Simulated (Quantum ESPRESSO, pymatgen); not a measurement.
## BaZrO3: relaxed cells against the measured structure

The experiment: a structure determination of BaZrO3 (Journal of Solid State Chemistry 175 170 2003; from the Crystallography Open Database) gives coordinates of symmetry Pm-3m and, in the standard setting, a = 4.1913 Å; the temperature isn't stated. No second independent entry passed a screen for date, conditions and known doubts. An edge of 4.192 Å at 300 K is reported in arxiv:cond-mat/0602127. The calculations give a static lattice, without the thermal and zero-point expansion that the measured cell holds, so a cell somewhat smaller than measured can be the better one. How near does each level of theory come, and at what cost?

Program: Quantum ESPRESSO 7.5. Level of theory: plane-wave DFT, scalar-relativistic, without spin-orbit coupling; levels PBE, PBEsol, LDA, rVV10, rev-vdW-DF2 and PBE-D3(BJ), program as each step says. Results are calculated unless marked as measured.

## Step 1: The starting structure

It takes space group Pm-3m (No. 221, cubic). The conventional cell has a = 4.191 Å, b = 4.191 Å, c = 4.191 Å, α = 90.00°, β = 90.00°, γ = 90.00°. Nearest to Ba lie 12 O at 2.96 Å. Zr has 6 O at 2.10 Å nearest. Nearest to O lie 2 Zr at 2.10 Å and 4 Ba at 2.96 Å. Farther neighbours and most contacts between anions are not listed.

## Step 2: PBE, the base run (Quantum ESPRESSO, GBRV 1.5 ultrasoft)

The work starts with PBE at the base settings of this series. The cutoff is 544 eV.

Input file pw.in:

```
&control
  calculation = 'vc-relax'
  pseudo_dir = './'
  outdir = './tmp'
  disk_io = 'none'
  tstress = .true.
  tprnfor = .true.
  forc_conv_thr = 3.89e-04
  etot_conv_thr = 1.0e-4
  nstep = 60
/
&system
  ibrav = 0
  nat = 5
  ntyp = 3
  ecutwfc = 40
  ecutrho = 240
  occupations = 'smearing'
  smearing = 'fd'
  degauss = 0.00367
/
&electrons
  conv_thr = 2.5e-08
  mixing_beta = 0.4
  electron_maxstep = 120
/
&ions
/
&cell
  press_conv_thr = 0.15
/
ATOMIC_SPECIES
  Ba 137.327 ba_pbe_v1.uspp.F.UPF
  Zr 91.224 zr_pbe_v1.uspp.F.UPF
  O 15.999 o_pbe_v1.2.uspp.F.UPF
CELL_PARAMETERS angstrom
  4.19134000 0.00000000 0.00000000
  0.00000000 4.19134000 0.00000000
  0.00000000 0.00000000 4.19134000
ATOMIC_POSITIONS crystal
  Ba 0.00000000 0.00000000 0.00000000
  Zr 0.50000000 0.50000000 0.50000000
  O 0.00000000 0.50000000 0.50000000
  O 0.50000000 0.00000000 0.50000000
  O 0.50000000 0.50000000 0.00000000
K_POINTS automatic
  6 6 6 0 0 0
```

The run is started by

```bash
$ OMP_NUM_THREADS=1 mpirun -n 8 pw.x -nk 8 -in pw.in > pw.x.log
```

What it wrote:

```text
Program PWSCF v.7.5 starts

     This program is part of the open-source Quantum ESPRESSO suite
     for quantum simulation of materials; please cite
         "P. Giannozzi et al., J. Phys.:Condens. Matter 21 395502 (2009);
         "P. Giannozzi et al., J. Phys.:Condens. Matter 29 465901 (2017);
         "P. Giannozzi et al., J. Chem. Phys. 152 154105 (2020);
          URL
     in publications or presentations arising from this work. More details at

     Parallel version (MPI & OpenMP), running on       8 processor cores
     Number of MPI processes:                 8
     Threads/MPI process:                     1

     MPI processes distributed on     1 nodes
     197351 MiB available memory on the printing compute node when the environment starts

     Current dimensions of program PWSCF are:
     Max number of different atomic species (ntypx) = 10
     Max number of k-points (npk) =  40000
     Max angular momentum in pseudopotentials (lmaxx) =  4
     Message from routine setup:
     using ibrav=0 with symmetry is DISCOURAGED, use correct ibrav instead

     K-points division:     npool     =       8
     Subspace diagonalization in iterative solution of the eigenvalue problem:
     a serial algorithm will be used

     G-vector sticks info
     --------------------
     sticks:   dense  smooth     PW     G-vecs:    dense   smooth      PW
     Sum        1201     793    241                31343    17071    2945

     Using Slab Decomposition

     bravais-lattice index     =            0
     lattice parameter (alat)  =       7.9205  a.u.
     unit-cell volume          =     496.8843 (a.u.)^3
     number of atoms/cell      =            5
     number of atomic types    =            3
     number of electrons       =        40.00
     number of Kohn-Sham states=           24
     kinetic-energy cutoff     =      40.0000  Ry
     charge density cutoff     =     240.0000  Ry
     scf convergence threshold =      2.5E-08
     mixing beta               =       0.4000
     number of iterations used =            8  plain     mixing
     energy convergence thresh.=      1.0E-04
     force convergence thresh. =      3.9E-04
     press convergence thresh. =      1.5E-01
     Exchange-correlation= SLA  PW   PBE  PBE
                           (   1   4   3   4   0   0   0)
     nstep                     =           60

     celldm(1)=   7.920485  celldm(2)=   0.000000  celldm(3)=   0.000000
     celldm(4)=   0.000000  celldm(5)=   0.000000  celldm(6)=   0.000000

     crystal axes: (cart. coord. in units of alat)
               a(1) = (   1.000000   0.000000   0.000000 )
               a(2) = (   0.000000   1.000000   0.000000 )
               a(3) = (   0.000000   0.000000   1.000000 )

     reciprocal axes: (cart. coord. in units 2 pi/alat)
               b(1) = (  1.000000  0.000000  0.000000 )
               b(2) = (  0.000000  1.000000  0.000000 )
               b(3) = (  0.000000  0.000000  1.000000 )

     PseudoPot. # 1 for Ba read from file:
     ./ba_pbe_v1.uspp.F.UPF
     Pseudo is Ultrasoft + core correction, Zval = 10.0
     Generated by new atomic code, or converted to UPF format
     Using radial grid of  907 points,  7 beta functions with:
                l(1) =   0
                l(2) =   0
                l(3) =   1
                l(4) =   1
                l(5) =   2
                l(6) =   2
                l(7) =   3
     Q(r) pseudized with  6 coefficients,  rinner =    1.700   1.700   1.700
                                                       1.700   1.700   1.700
                                                       1.700

     PseudoPot. # 2 for Zr read from file:
     ./zr_pbe_v1.uspp.F.UPF
     Pseudo is Ultrasoft + core correction, Zval = 12.0
     Generated by new atomic code, or converted to UPF format
     Using radial grid of  887 points,  6 beta functions with:
                l(1) =   0
                l(2) =   0
                l(3) =   1
[...]
Q(r) pseudized with  6 coefficients,  rinner =    1.200   1.200   1.200
                                                       1.200   1.200

     PseudoPot. # 3 for O  read from file:
     ./o_pbe_v1.2.uspp.F.UPF
     Pseudo is Ultrasoft + core correction, Zval =  6.0
     Generated by new atomic code, or converted to UPF format
     Using radial grid of  737 points,  5 beta functions with:
[...]
Q(r) pseudized with  8 coefficients,  rinner =    0.900   0.900   0.900
                                                       0.900   0.900

     atomic species   valence    mass     pseudopotential
     Ba               10.00   137.32700     Ba( 1.00)
     Zr               12.00    91.22400     Zr( 1.00)
     O                 6.00    15.99900     O ( 1.00)

     48 Sym. Ops., with inversion, found

   Cartesian axes

     site n.     atom                  positions (alat units)
         1        Ba     tau(   1) = (   0.0000000   0.0000000   0.0000000  )
         2        Zr     tau(   2) = (   0.5000000   0.5000000   0.5000000  )
         3        O      tau(   3) = (   0.0000000   0.5000000   0.5000000  )
         4        O      tau(   4) = (   0.5000000   0.0000000   0.5000000  )
[...]
Q(r) pseudized with  6 coefficients,  rinner =    1.700   1.700   1.700
                                                       1.700   1.700   1.700
                                                       1.700

     PseudoPot. # 2 for Zr read from file:
     ./zr_pbe_v1.uspp.F.UPF
     Pseudo is Ultrasoft + core correction, Zval = 12.0
     Generated by new atomic code, or converted to UPF format
     Using radial grid of  887 points,  6 beta functions with:
[...]
Q(r) pseudized with  6 coefficients,  rinner =    1.200   1.200   1.200
                                                       1.200   1.200

     PseudoPot. # 3 for O  read from file:
     ./o_pbe_v1.2.uspp.F.UPF
     Pseudo is Ultrasoft + core correction, Zval =  6.0
     Generated by new atomic code, or converted to UPF format
     Using radial grid of  737 points,  5 beta functions with:
                l(1) =   0
                l(2) =   0
                l(3) =   1
                l(4) =   1
                l(5) =   2
     Q(r) pseudized with  8 coefficients,  rinner =    0.900   0.900   0.900
                                                       0.900   0.900

     atomic species   valence    mass     pseudopotential
     Ba               10.00   137.32700     Ba( 1.00)
     Zr               12.00    91.22400     Zr( 1.00)
     O                 6.00    15.99900     O ( 1.00)

     48 Sym. Ops., with inversion, found

   Cartesian axes

     site n.     atom                  positions (alat units)
         1        Ba     tau(   1) = (   0.0000000   0.0000000   0.0000000  )
         2        Zr     tau(   2) = (   0.5047069   0.5047069   0.5047069  )
         3        O      tau(   3) = (   0.0000000   0.5047069   0.5047069  )
         4        O      tau(   4) = (   0.5047069   0.0000000   0.5047069  )
         5        O      tau(   5) = (   0.5047069   0.5047069   0.0000000  )

     number of k points=    20  Fermi-Dirac smearing, width (Ry)=  0.0037
     [... k-point list left out ...]

     Dense  grid:    31967 G-vectors     FFT dimensions: (  40,  40,  40)

     Smooth grid:    17461 G-vectors     FFT dimensions: (  36,  36,  36)

     Estimated max dynamical RAM per process >      63.42 MB

     Estimated total dynamical RAM >     452.76 MB

     Check: negative core charge=   -0.000003

     Initial potential from superposition of free atoms

     starting charge      39.9828, renormalised to      40.0000

[...]
Starting wfcs are   38 randomized atomic wfcs

[...]
per-process dynamical memory:    63.5 Mb

     Self-consistent Calculation

[...]
total energy              =    -267.10066072 Ry
[...]
iteration #  9     ecut=    40.00 Ry     beta= 0.40
     Davidson diagonalization with overlap
     ethr =  1.83E-09,  avg # of iterations =  2.0

[...]
total cpu time spent up to now is       25.0 secs

     total energy              =    -267.10066081 Ry
     estimated scf accuracy    <       0.00000005 Ry

     iteration # 10     ecut=    40.00 Ry     beta= 0.40
     Davidson diagonalization with overlap
     ethr =  1.16E-10,  avg # of iterations =  3.5

[...]
total cpu time spent up to now is       25.6 secs

     total energy              =    -267.10066083 Ry
     estimated scf accuracy    <          2.4E-09 Ry

     iteration # 11     ecut=    40.00 Ry     beta= 0.40
     Davidson diagonalization with overlap
     ethr =  6.03E-12,  avg # of iterations =  2.1

     negative rho (up, down):  1.524E-01 0.000E+00

     total cpu time spent up to now is       26.1 secs

     total energy              =    -267.10066084 Ry
     estimated scf accuracy    <          2.6E-10 Ry

     iteration # 12     ecut=    40.00 Ry     beta= 0.40
     Davidson diagonalization with overlap
     ethr =  6.60E-13,  avg # of iterations =  3.8

     negative rho (up, down):  1.524E-01 0.000E+00

     total cpu time spent up to now is       26.6 secs

     total energy              =    -267.10066084 Ry
     estimated scf accuracy    <          2.8E-10 Ry

     iteration # 13     ecut=    40.00 Ry     beta= 0.40
     Davidson diagonalization with overlap
     ethr =  6.60E-13,  avg # of iterations =  2.4

     negative rho (up, down):  1.524E-01 0.000E+00

     total cpu time spent up to now is       27.1 secs

     End of self-consistent calculation
     [... eigenvalues left out ...]
     the Fermi energy is    11.1498 ev

!    total energy              =    -267.10066084 Ry
     estimated scf accuracy    <          5.9E-12 Ry
     smearing contrib. (-TS)   =      -0.00000000 Ry
     internal energy E=F+TS    =    -267.10066084 Ry

     The total energy is F=E-TS. E is the sum of the following terms:
     one-electron contribution =     -53.93676069 Ry
     hartree contribution      =      50.67247130 Ry
     xc contribution           =     -67.69385473 Ry
     ewald contribution        =    -196.14251671 Ry

     convergence has been achieved in  13 iterations

     negative rho (up, down):  1.524E-01 0.000E+00

     Forces acting on atoms (cartesian axes, Ry/au):

     atom    1 type  1   force =     0.00000000    0.00000000    0.00000000
     atom    2 type  2   force =     0.00000000    0.00000000    0.00000000
     atom    3 type  3   force =     0.00000000    0.00000000    0.00000000
     atom    4 type  3   force =     0.00000000    0.00000000    0.00000000
     atom    5 type  3   force =     0.00000000    0.00000000    0.00000000

     Total force =     0.000000     Total SCF correction =     0.000000

     Computing stress (Cartesian axis) and pressure

     negative rho (up, down):  1.524E-01 0.000E+00
          total   stress  (Ry/bohr**3)                   (kbar)     P=        0.42
   0.00000287   0.00000000   0.00000000            0.42        0.00        0.00
   0.00000000   0.00000287   0.00000000            0.00        0.42        0.00
   0.00000000   0.00000000   0.00000287            0.00        0.00        0.42

     Message from routine punch:
     Nothing written, as per user request (disk_io='none')

     [... timings left out ...]
=------------------------------------------------------------------------------=
   JOB DONE.
=------------------------------------------------------------------------------=
```

Run time: 29 s. Hardware: 8 MPI ranks of AMD EPYC 7R13 (Zen 3), shared host; peak memory 0.84 GiB; 3.8 min of CPU time.

Step by step:

| step | energy less that of the first step (eV) | largest force (eV/Å) | volume (Å³) |
| --- | --- | --- | --- |
| 1 | 0.0000 | 0.0000 | 73.63 |
| 2 | -0.0281 | 0.0000 | 75.36 |
| 3 | -0.0290 | 0.0000 | 75.71 |
| 4 | -0.0290 | 0.0000 | 75.73 |
| 5 | -0.0304 | 0.0000 | 75.73 |

| conventional cell, symmetrised | before | after | change |
| --- | --- | --- | --- |
| a (Å) | 4.191 | 4.231 | +0.9 % |
| b (Å) | 4.191 | 4.231 | +0.9 % |
| c (Å) | 4.191 | 4.231 | +0.9 % |
| volume (Å³/atom) | 14.73 | 15.15 | +2.9 % |

Final coordinates:

```cif
data_structure
_symmetry_space_group_name_H-M 'P 1'
_symmetry_Int_Tables_number 1
_cell_length_a 4.2308
_cell_length_b 4.2308
_cell_length_c 4.2308
_cell_angle_alpha 90.000
_cell_angle_beta 90.000
_cell_angle_gamma 90.000
_cell_volume 75.73
loop_
_atom_site_label
_atom_site_type_symbol
_atom_site_fract_x
_atom_site_fract_y
_atom_site_fract_z
_atom_site_occupancy
Ba1 Ba 0.00000 0.00000 0.00000 1
Zr2 Zr 0.50000 0.50000 0.50000 1
O3 O 0.00000 0.50000 0.50000 1
O4 O 0.50000 0.00000 0.50000 1
O5 O 0.50000 0.50000 0.00000 1
```

Quantum ESPRESSO ends a cell relaxation with one calculation on a basis chosen anew, whose energy isn't comparable with those of the walk. The program keeps the symmetry of the start, so no distortion to lower symmetry was tested.

Conventional cell: a = 4.2308 Å (+0.94 %); volume 15.146 Å³ an atom.

PBE: volume error +2.9 %.

## Step 3: PBEsol

PBEsol weakens the gradient correction of PBE to suit densely packed solids, so it should fall between LDA and PBE.

pw.in, as its differences from that of step 2:

```diff
@@ -32,5 +32,5 @@
 ATOMIC_SPECIES
-  Ba 137.327 ba_pbe_v1.uspp.F.UPF
-  Zr 91.224 zr_pbe_v1.uspp.F.UPF
-  O 15.999 o_pbe_v1.2.uspp.F.UPF
+  Ba 137.327 ba_pbesol_v1.uspp.F.UPF
+  Zr 91.224 zr_pbesol_v1.uspp.F.UPF
+  O 15.999 o_pbesol_v1.2.uspp.F.UPF
 CELL_PARAMETERS angstrom
```

What it wrote:

```text
[banner, memory and clock lines left out]
Program PWSCF v.7.5 starts

          URL

     Message from routine setup:
     using ibrav=0 with symmetry is DISCOURAGED, use correct ibrav instead

     G-vector sticks info

     bravais-lattice index     =            0
     lattice parameter (alat)  =       7.9205  a.u.
     unit-cell volume          =     496.8843 (a.u.)^3
     number of atoms/cell      =            5
[...]
Computing stress (Cartesian axis) and pressure

     negative rho (up, down):  1.530E-01 0.000E+00
          total   stress  (Ry/bohr**3)                   (kbar)     P=       -0.05
[...]
0.00000000  -0.00000035   0.00000000            0.00       -0.05        0.00
   0.00000000   0.00000000  -0.00000035            0.00        0.00       -0.05

     Message from routine punch:
     Nothing written, as per user request (disk_io='none')

     [... timings left out ...]
[key lines of the parts left out:]
!    total energy              =    -266.78544876 Ry
the Fermi energy is    11.6112 ev
convergence has been achieved in  12 iterations
```

Run time: 24 s. Hardware: 8 MPI ranks; peak memory 0.84 GiB.

Conventional cell: a = 4.1851 Å (-0.15 %); volume 14.660 Å³ an atom.

PBEsol: volume error -0.4 %, against +2.9 % for PBE; the edges move by 1.08 % at most.

## Step 4: LDA

LDA binds too strongly as a rule, so it should give a small cell.

pw.in, as its differences from that of step 3:

```diff
@@ -32,5 +32,5 @@
 ATOMIC_SPECIES
-  Ba 137.327 ba_pbesol_v1.uspp.F.UPF
-  Zr 91.224 zr_pbesol_v1.uspp.F.UPF
-  O 15.999 o_pbesol_v1.2.uspp.F.UPF
+  Ba 137.327 ba_lda_v1.uspp.F.UPF
+  Zr 91.224 zr_lda_v1.uspp.F.UPF
+  O 15.999 o_lda_v1.2.uspp.F.UPF
 CELL_PARAMETERS angstrom
```

What it wrote:

```text
[banner, memory and clock lines left out]
Program PWSCF v.7.5 starts

          URL

     Message from routine setup:
     using ibrav=0 with symmetry is DISCOURAGED, use correct ibrav instead

     G-vector sticks info

     bravais-lattice index     =            0
     lattice parameter (alat)  =       7.9205  a.u.
     unit-cell volume          =     496.8843 (a.u.)^3
     number of atoms/cell      =            5
[...]
Computing stress (Cartesian axis) and pressure

     negative rho (up, down):  1.535E-01 0.000E+00
          total   stress  (Ry/bohr**3)                   (kbar)     P=       -0.21
[...]
0.00000000  -0.00000144   0.00000000            0.00       -0.21        0.00
   0.00000000   0.00000000  -0.00000144            0.00        0.00       -0.21

     Message from routine punch:
     Nothing written, as per user request (disk_io='none')

     [... timings left out ...]
[key lines of the parts left out:]
!    total energy              =    -267.32390037 Ry
the Fermi energy is    10.9945 ev
convergence has been achieved in  12 iterations
```

Elapsed: 24 s, on 8 MPI ranks; peak memory 0.83 GiB; 3.2 min of CPU time.

Conventional cell: a = 4.1535 Å (-0.90 %); volume 14.331 Å³ an atom.

LDA: volume error -2.7 %, against +2.9 % for PBE; the edges move by 1.83 % at most.

## Step 5: PBE, fixed cell

Holding the measured cell shows how hard the functional pushes on it.

pw.in, as its differences from that of step 4:

```diff
@@ -1,3 +1,3 @@
 &control
-  calculation = 'vc-relax'
+  calculation = 'relax'
   pseudo_dir = './'
@@ -28,9 +28,6 @@
 /
-&cell
-  press_conv_thr = 0.15
-/
 ATOMIC_SPECIES
-  Ba 137.327 ba_lda_v1.uspp.F.UPF
-  Zr 91.224 zr_lda_v1.uspp.F.UPF
-  O 15.999 o_lda_v1.2.uspp.F.UPF
+  Ba 137.327 ba_pbe_v1.uspp.F.UPF
+  Zr 91.224 zr_pbe_v1.uspp.F.UPF
+  O 15.999 o_pbe_v1.2.uspp.F.UPF
 CELL_PARAMETERS angstrom
```

What it wrote:

```text
[banner, memory and clock lines left out]
Program PWSCF v.7.5 starts

          URL

     Message from routine setup:
     using ibrav=0 with symmetry is DISCOURAGED, use correct ibrav instead

     G-vector sticks info

     bravais-lattice index     =            0
     lattice parameter (alat)  =       7.9205  a.u.
     unit-cell volume          =     496.8843 (a.u.)^3
     number of atoms/cell      =            5
[...]
Begin final coordinates

ATOMIC_POSITIONS (crystal)
Ba               0.0000000000        0.0000000000        0.0000000000
Zr               0.5000000000        0.5000000000        0.5000000000
O                0.0000000000        0.5000000000        0.5000000000
O                0.5000000000        0.0000000000        0.5000000000
O                0.5000000000        0.5000000000        0.0000000000
End final coordinates

     Message from routine punch:
     Nothing written, as per user request (disk_io='none')

     [... timings left out ...]
[key lines of the parts left out:]
!    total energy              =    -267.09842602 Ry
the Fermi energy is    11.7034 ev
convergence has been achieved in   9 iterations
```

The job ended after 8.7 s (8 MPI ranks; peak memory 0.76 GiB).

Fixed cell: the pressure is +4.6 GPa, so this level wants a larger cell.

(Part 1 of 2 ends here.)

[Logs are printed without paths, hosts, clocks, repeated set-up lines and the standing remarks that a program may print on its own settings, such as how far it seeks lower states.]

[Hosts, paths, dates, database ids (printed as entryN), source tags and the programs' standing remarks are cut or masked in the printed files.]

[Quantum ESPRESSO's closing line is left out.]
